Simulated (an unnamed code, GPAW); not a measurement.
## Accuracy in the optics of MoS2

Aim: to see which settings the spectrum of MoS2 depends on. The cell is first relaxed with the unnamed code.

Calculated with GPAW 26.7.0; DFT, LDA, plane-wave PAW (GPAW data sets), scalar-relativistic, RPA, optical limit.

Report form: the programs' logs are mostly left out.

### 1. The structure

The cell holds 3 atoms: 1 Mo and 2 S. Its edges and angles: a = 3.169 Å, b = 3.169 Å, c = 30.061 Å, α = 90.0°, β = 90.0°, γ = 120.0°. It derives from MoS2. One layer cut from layered MoS2. Vacuum lies along c. The height across the vacuum is the one that the program set for its solve, not the one typed.

### 2. Relaxation

The structure was built or cut out here, so it is relaxed before any spectrum is computed.

This step: DFT, LDA, plane-wave PAW, default files, scalar-relativistic, relaxation (unnamed code).

The input, input.yaml:

```yaml
crystal:
  lattice:
    - [3.169, 0.0, 0.0]
    - [-1.5845, 2.7444345, 0.0]
    - [0.0, 0.0, 19.130296]
  atoms:
    - { symbol: Mo, position: [0.0, 0.0, 0.5] }
    - { symbol: S, position: [0.66666667, 0.33333333, 0.41818485] }
    - { symbol: S, position: [0.66666667, 0.33333333, 0.58181515] }
  periodic: [true, true, false]
kpoints:
  mp_grid: { grid: [8, 8, 1] }
scf:
  occupations: { method: fermi_dirac, width: 0.05 }
hamiltonian:
  xc: lda
output:
  forces: true
  stress: true
  write_density: true
  write_potential: true
  elf: true
  volumetric_format: npy
relax:
  f_tol: 0.02
  max_steps: 50
  cell: {}
```

Command:

```console
dft run input.yaml --threads 1 --pin off --max-ram 4096MiB --backend cpu --events-out ev --progress --plain --runs-dir out
```

Run time: 19 s. Hardware: 1 thread of Arm Neoverse V2, shared host; peak memory 0.38 GiB.

With the open boundary the program solves in a cell lengthened to 30.1 Å along the normal; volumes below are of that cell.

The steps of the relaxation:

```tsv
step	energy less that of the first step (eV)	largest force component (eV/Å)	volume (Å³)
1	0.0000	0.5581	261.44
2	-0.0389	0.0789	252.58
3	-0.0394	0.0102	253.42
4*	-0.0393	0.0101	253.42
```

Relaxation steps marked * repeat the geometry before them on a plane-wave basis chosen anew for their cell, so energy and pressure can jump there.

Forces are held to the 12 operations that the run works with; a distortion that breaks them can't arise in this run.

```tsv
cell as run	before	after	change
a (Å)	3.169	3.120	-1.5 %
b (Å)	3.169	3.120	-1.5 %
```

The atoms that moved most (Å, along periodic axes as changes of fractional coordinates times the final cell, across vacuum about the mean position):

```tsv
atom	dx	dy	dz	length
S3	0.000	0.000	-0.012	0.012
S2	0.000	0.000	0.012	0.012
```

The relaxed structure:

```xyz
3
Lattice="3.1200 0.0000 0.0000 -1.5600 2.7020 0.0000 0.0000 0.0000 30.0606" Properties=species:S:1:pos:R:3
Mo    0.0000    0.0000    9.5651
S     1.5600    0.9007    8.0119
S     1.5600    0.9007   11.1184
```

The relaxation ends with a largest force component of 0.010 eV/Å.

### 3. Ground state

First the ground state: is it a metal or has it a gap?

This step: DFT, LDA, plane-wave PAW (GPAW data sets), scalar-relativistic, ground state (GPAW 26.7.0).

The cell differs from the one that the last finished run ended in (c 30.061 → 19.130 Å).

The input, gs.py:

```python
from ase import Atoms
from ase.dft.bandgap import bandgap
from gpaw import GPAW, PW, FermiDirac

atoms = Atoms(['Mo', 'S', 'S'],
              cell=[[3.12000556, 0.00000000, 0.00000000],
                    [-1.56000278, 2.70200407, 0.00000000],
                    [0.00000000, 0.00000000, 19.13029600]],
              scaled_positions=[[1.00000000, 1.00000000, 0.50000000],
                                [0.66666667, 0.33333333, 0.41880454],
                                [0.66666667, 0.33333333, 0.58119546]],
              pbc=[True, True, False])
atoms.calc = GPAW(mode=PW(500), xc='LDA', kpts={'size': (8, 8, 1), 'gamma': True},
                  occupations=FermiDirac(0.05), maxiter=150, txt='gs.txt')
print('energy (eV)', atoms.get_potential_energy())
print('Fermi level (eV)', atoms.calc.get_fermi_level())
print('valence electrons', atoms.calc.get_number_of_electrons())
print('gap (eV)', bandgap(atoms.calc, output=None)[0])
print('direct gap (eV)', bandgap(atoms.calc, direct=True, output=None)[0])
atoms.calc.write('gs.gpw')
```

Command:

```console
OMP_NUM_THREADS=1 python gs.py
```

Numbers from this step:

```
energy                 : -24.75 eV
Fermi energy           : -0.7757 eV
gap on the k-mesh      : 2.136 eV
direct gap on the mesh : 2.162 eV
electrons              : 26
```

There is a gap, 2.14 eV on this mesh (points off the mesh can give less), so no carriers' term is needed.

### 4. Bands for the response

At the fixed density, many empty bands are solved on the mesh of the response, since the spectrum sums over them.

This step: DFT, LDA, plane-wave PAW (GPAW data sets), scalar-relativistic, bands at fixed density (GPAW 26.7.0).

The input, nscf.py:

```python
from ase.dft.bandgap import bandgap
from gpaw import GPAW, FermiDirac

calc = GPAW('gs.gpw').fixed_density(kpts={'size': (24, 24, 1), 'gamma': True}, nbands=51, convergence={'bands': 45},
                                    occupations=FermiDirac(0.001), txt='nscf.txt')
print('gap (eV)', bandgap(calc, output=None)[0])
print('direct gap (eV)', bandgap(calc, direct=True, output=None)[0])
print('top band over the Fermi level (eV)', min(calc.get_eigenvalues(kpt=k)[44] for k in range(len(calc.get_ibz_k_points()))) - calc.get_fermi_level())
calc.write('full.gpw', mode='all')
```

Command:

```console
OMP_NUM_THREADS=1 python nscf.py
```

Read-outs, printed or worked out from the files:

| Item | Value |
| --- | --- |
| gap on the k-mesh | 1.847 eV |
| direct gap on the mesh | 1.847 eV |

### 5. Dielectric function, RPA

Transitions between filled and empty bands, summed over the zone, give the optical response, so mesh, band count and broadening shape it.

The induced potential is part of this response.

This step: DFT, LDA, plane-wave PAW (GPAW data sets), scalar-relativistic, RPA, optical limit (GPAW 26.7.0).

The input, df.py:

```python
from gpaw.response.df import DielectricFunction

df = DielectricFunction('full.gpw', frequencies={'type': 'nonlinear', 'domega0': 0.03, 'omega2': 8},
                        ecut=80,
                        eta=0.1,
                        nbands=45,
                        truncation='2D',
                        txt='df.txt')
for direction in ['x', 'z']:
    df.get_polarizability(xc='RPA', direction=direction, filename=f'df_{direction}.csv')
```

Command:

```console
OMP_NUM_THREADS=1 python df.py
```

Read-outs, printed or worked out from the files:

| Item | Value |
| --- | --- |
| static polarisability along x | 5.945 Å |
| strongest absorbance peak | 3.228 eV |
| peak absorbance | 19.18 % |

The absorbance of the free sheet, E ∥ x has structure finer than the step of the table below, so its rows give means over 0.5 eV, whole bins alone (the curve runs from 0 to 17.6 eV). Peaks (eV: height): 3.22: 19.2, 4.38: 17.3, 6.49: 14.0, 10.88: 14.6.

Values under the direct gap are tails of Lorentzian lines. Absorbance of the free sheet, E ∥ x against photon energy; means over each step:

```tsv
photon energy (eV)	absorbance of the free sheet, E ∥ x (%)
0.5	0.0176
1.0	0.0832
1.5	0.354
2.0	2.41
2.5	6.06
3.0	17.6
3.5	18.0
4.0	14.6
4.5	15.6
5.0	13.6
5.5	11.4
6.0	12.1
6.5	12.9
7.0	10.7
7.5	7.60
8.0	7.76
8.5	6.01
9.0	7.76
9.5	7.97
10.0	8.59
10.5	12.3
11.0	14.0
11.5	11.1
12.0	9.80
12.5	9.33
13.0	7.67
13.5	8.17
14.0	7.90
14.5	6.71
15.0	6.25
15.5	5.98
16.0	5.38
16.5	4.62
17.0	3.60
```

### 6. Broadening, 0.5 eV

The broadening is typed; it stands in for lifetimes and for the finite mesh, and it sets peak heights.

Edit df.py of step 5 so:

```diff
@@ -4,3 +4,3 @@
                         ecut=80,
-                        eta=0.1,
+                        eta=0.5,
                         nbands=45,
@@ -8,3 +8,3 @@
                         txt='df.txt')
-for direction in ['x', 'z']:
+for direction in ['x']:
     df.get_polarizability(xc='RPA', direction=direction, filename=f'df_{direction}.csv')
```

Command:

```console
OMP_NUM_THREADS=1 python df.py
```

Read-outs, printed or worked out from the files:

- static polarisability along x: 5.836 Å
- strongest absorbance peak: 3.590 eV
- peak absorbance: 14.40 %

The absorbance of the free sheet has structure finer than the step of the table below, so its rows give means over 0.5 eV, whole bins alone (the curve runs from 0 to 17.6 eV). Peaks (eV: height): base run 3.22: 19.2, 4.38: 17.3, 6.49: 14.0, 10.88: 14.6; broadening, 0.5 eV 3.59: 14.4, 10.95: 11.8.

The runs together. The absorbance of the free sheet by photon energy; means over each step:

```tsv
photon energy (eV)	base run (%)	broadening, 0.5 eV (%)
0.5	0.0176	0.0824
1.0	0.0832	0.371
1.5	0.354	1.15
2.0	2.41	3.07
2.5	6.06	6.86
3.0	17.6	12.1
3.5	18.0	14.3
4.0	14.6	14.0
4.5	15.6	13.7
5.0	13.6	12.9
5.5	11.4	12.0
6.0	12.1	11.8
6.5	12.9	11.6
7.0	10.7	10.5
7.5	7.60	9.02
8.0	7.76	8.25
8.5	6.01	7.74
9.0	7.76	8.04
9.5	7.97	8.54
10.0	8.59	9.37
10.5	12.3	10.9
11.0	14.0	11.7
11.5	11.1	10.8
12.0	9.80	9.90
12.5	9.33	9.19
13.0	7.67	8.40
13.5	8.17	8.07
14.0	7.90	7.70
14.5	6.71	7.07
15.0	6.25	6.55
15.5	5.98	6.11
16.0	5.38	5.62
16.5	4.62	5.04
17.0	3.60	4.56
```

The static polarisability goes from 5.94 to 5.84 Å and the strongest peak goes from 3.23 to 3.59 eV.

### 7. Fewer bands

Transitions reach only as high as the empty bands summed, and the bands left out also lower the static response.

Edit df.py of step 6 so:

```diff
@@ -4,4 +4,4 @@
                         ecut=80,
-                        eta=0.5,
-                        nbands=45,
+                        eta=0.1,
+                        nbands=23,
                         truncation='2D',
```

Command:

```console
OMP_NUM_THREADS=1 python df.py
```

This step gave:

```
static polarisability along x : 5.774 Å
strongest absorbance peak     : 3.233 eV
peak absorbance               : 19.24 %
```

The runs together. The absorbance of the free sheet by photon energy; read off at these points:

```tsv
photon energy (eV)	base run (%)	fewer bands (%)
0.00	0	0
0.50	0.0159	0.0157
1.00	0.0782	0.0774
1.50	0.296	0.293
2.00	2.85	2.81
2.50	4.83	4.75
3.00	18.8	18.8
3.22	19.2	19.2
3.50	18.4	18.5
4.00	15.5	15.5
4.38	17.3	17.3
4.50	15.9	15.9
5.00	12.8	12.8
5.50	11.4	11.5
6.00	12.3	-
6.50	14.0	-
7.00	10.6	-
7.50	6.76	-
8.00	7.36	-
8.50	5.27	-
9.00	7.96	-
9.50	8.32	-
10.00	8.14	-
10.50	12.2	-
10.88	14.6	-
11.00	14.2	-
11.50	11.2	-
12.00	9.81	-
12.26	10.6	-
12.50	9.35	-
13.00	7.79	-
13.50	8.48	-
14.00	8.03	-
14.50	6.60	-
15.00	6.11	-
15.50	5.89	-
16.00	5.17	-
16.50	4.52	-
17.00	3.53	-
17.50	4.21	-
```

The static polarisability goes from 5.94 to 5.77 Å and the strongest peak stays at 3.23 eV.

### 8. Scissors of 1 eV

A scissors shift moves all empty bands up rigidly, as a cheap stand-in for the quasiparticle correction.

Edit df.py of step 7 so:

```diff
@@ -5,4 +5,5 @@
                         eta=0.1,
-                        nbands=23,
+                        nbands=45,
                         truncation='2D',
+                        eshift=1,
                         txt='df.txt')
```

Command:

```console
OMP_NUM_THREADS=1 python df.py
```

Read-outs, printed or worked out from the files:

```
static polarisability along x : 4.776 Å
strongest absorbance peak     : 4.228 eV
peak absorbance               : 23.77 %
```

The absorbance of the free sheet has structure finer than the step of the table below, so its rows give means over 0.5 eV, whole bins alone (the curve runs from 0 to 17.6 eV). Peaks (eV: height): base run 3.22: 19.2, 4.38: 17.3, 6.49: 14.0, 10.88: 14.6; scissors of 1 eV 4.24: 23.7, 5.37: 20.4, 7.50: 15.8, 11.87: 15.7.

The runs together. The absorbance of the free sheet by photon energy; means over each step:

```tsv
photon energy (eV)	base run (%)	scissors of 1 eV (%)
0.5	0.0176	0.00738
1.0	0.0832	0.0306
1.5	0.354	0.0810
2.0	2.41	0.194
2.5	6.06	0.610
3.0	17.6	3.58
3.5	18.0	8.21
4.0	14.6	22.0
4.5	15.6	22.0
5.0	13.6	17.7
5.5	11.4	18.4
6.0	12.1	15.9
6.5	12.9	13.2
7.0	10.7	13.9
7.5	7.60	14.6
8.0	7.76	12.1
8.5	6.01	8.55
9.0	7.76	8.66
9.5	7.97	6.70
10.0	8.59	8.57
10.5	12.3	8.75
11.0	14.0	9.35
11.5	11.1	13.4
12.0	9.80	15.1
12.5	9.33	12.0
13.0	7.67	10.5
13.5	8.17	10.0
14.0	7.90	8.26
14.5	6.71	8.74
15.0	6.25	8.45
15.5	5.98	7.17
16.0	5.38	6.67
16.5	4.62	6.38
17.0	3.60	5.73
```

The static polarisability goes from 5.94 to 4.78 Å and the strongest peak goes from 3.23 to 4.23 eV.

### 9. Local-field cutoff, 20 eV

Local fields come from the short-wavelength part of the response; the cutoff sets how many plane waves describe it.

The input, df.py:

```python
from gpaw.response.df import DielectricFunction

df = DielectricFunction('full.gpw', frequencies={'type': 'nonlinear', 'domega0': 0.03, 'omega2': 8},
                        ecut=20,
                        eta=0.1,
                        nbands=45,
                        truncation='2D',
                        txt='df.txt')
for direction in ['z']:
    df.get_polarizability(xc='RPA', direction=direction, filename=f'df_{direction}.csv')
```

Command:

```console
OMP_NUM_THREADS=1 python df.py
```

The local-field cutoff is low, so local fields may not be converged.

The Im polarisability per area has structure finer than the step of the table below, so its rows give means over 0.5 eV, whole bins alone (the curve runs from 0 to 17.6 eV). Peaks (eV: height): base run 9.09: 0.100, 15.83: 0.214, 17.39: 0.240; local-field cutoff, 20 eV 9.02: 0.0902, 16.75: 0.201.

The runs together. Table of Im polarisability per area by photon energy; means over each step:

```tsv
photon energy (eV)	base run (Å)	local-field cutoff, 20 eV (Å)
0.5	1.4e-4	1.4e-4
1.0	2.9e-4	2.9e-4
1.5	4.7e-4	4.6e-4
2.0	7.2e-4	7.0e-4
2.5	0.00130	0.00126
3.0	0.00561	0.00538
3.5	0.0105	0.0101
4.0	0.0111	0.0110
4.5	0.0182	0.0202
5.0	0.0203	0.0205
5.5	0.0189	0.0177
6.0	0.0306	0.0291
6.5	0.0339	0.0318
7.0	0.0530	0.0494
7.5	0.0513	0.0513
8.0	0.0630	0.0618
8.5	0.0734	0.0697
9.0	0.0896	0.0823
9.5	0.0827	0.0733
10.0	0.0760	0.0699
10.5	0.0809	0.0678
11.0	0.0700	0.0588
11.5	0.0961	0.0841
12.0	0.105	0.0916
12.5	0.109	0.0948
13.0	0.124	0.107
13.5	0.121	0.106
14.0	0.123	0.105
14.5	0.132	0.114
15.0	0.156	0.137
15.5	0.176	0.147
16.0	0.201	0.171
16.5	0.200	0.181
17.0	0.230	0.190
```

### 10. Result

Missteps, static runs and runs along another axis are left out of this table.

Results by setting:

```tsv
no.	run	static polarisability along x (Å)	strongest absorbance peak (eV)
1	dielectric function, RPA	5.945	3.228
2	broadening, 0.5 eV	5.836	3.590
3	fewer bands	5.774	3.233
4	scissors of 1 eV	4.776	4.228
```

### 11. Outcome

```
static polarisability along x : 5.94 Å
strongest absorbance peak     : 3.23 eV
peak absorbance               : 19.2 %
```

The static polarisability moves most in “scissors of 1 eV” (-20 %), “fewer bands” (-3 %) and “broadening, 0.5 eV” (-2 %). In the base run the highest peak of the absorbance is 19.2 % of normally incident light, at 3.23 eV (E ∥ x, up to 18 eV). Across the runs of step 10 the static polarisability along x runs from 4.78 Å (scissors of 1 eV) to 5.94 Å (dielectric function, RPA). Excitons and phonon-assisted transitions are missing; LDA gaps are as a rule too small, which pulls the onset down and the polarisability up. The sum runs over mesh points, so small or evenly spaced maxima can still be ripples of the mesh. The curves end at 18 eV, about where the summed bands run out. GPAW gives the polarisability directly, with the Coulomb interaction cut off across the sheet. In this version of GPAW the matrix elements of the optical limit are incomplete, which can lower ε − 1 by up to a tenth where first-row anions or d states rule, and shift it by more in d metals. Besides steps told in other documents, this task had 1 run with a known fault of program or setting; those not told in a step above aren't shown.

[Machine, clock and banner lines and Python warnings are left out of the logs.]

[Logs are printed without paths, hosts, clocks, repeated set-up lines and the standing remarks that a program may print on its own settings, such as how far it seeks lower states.]

[Hosts, paths, dates, database ids (printed as entryN), source tags and the programs' standing remarks are cut or masked in the printed files.]
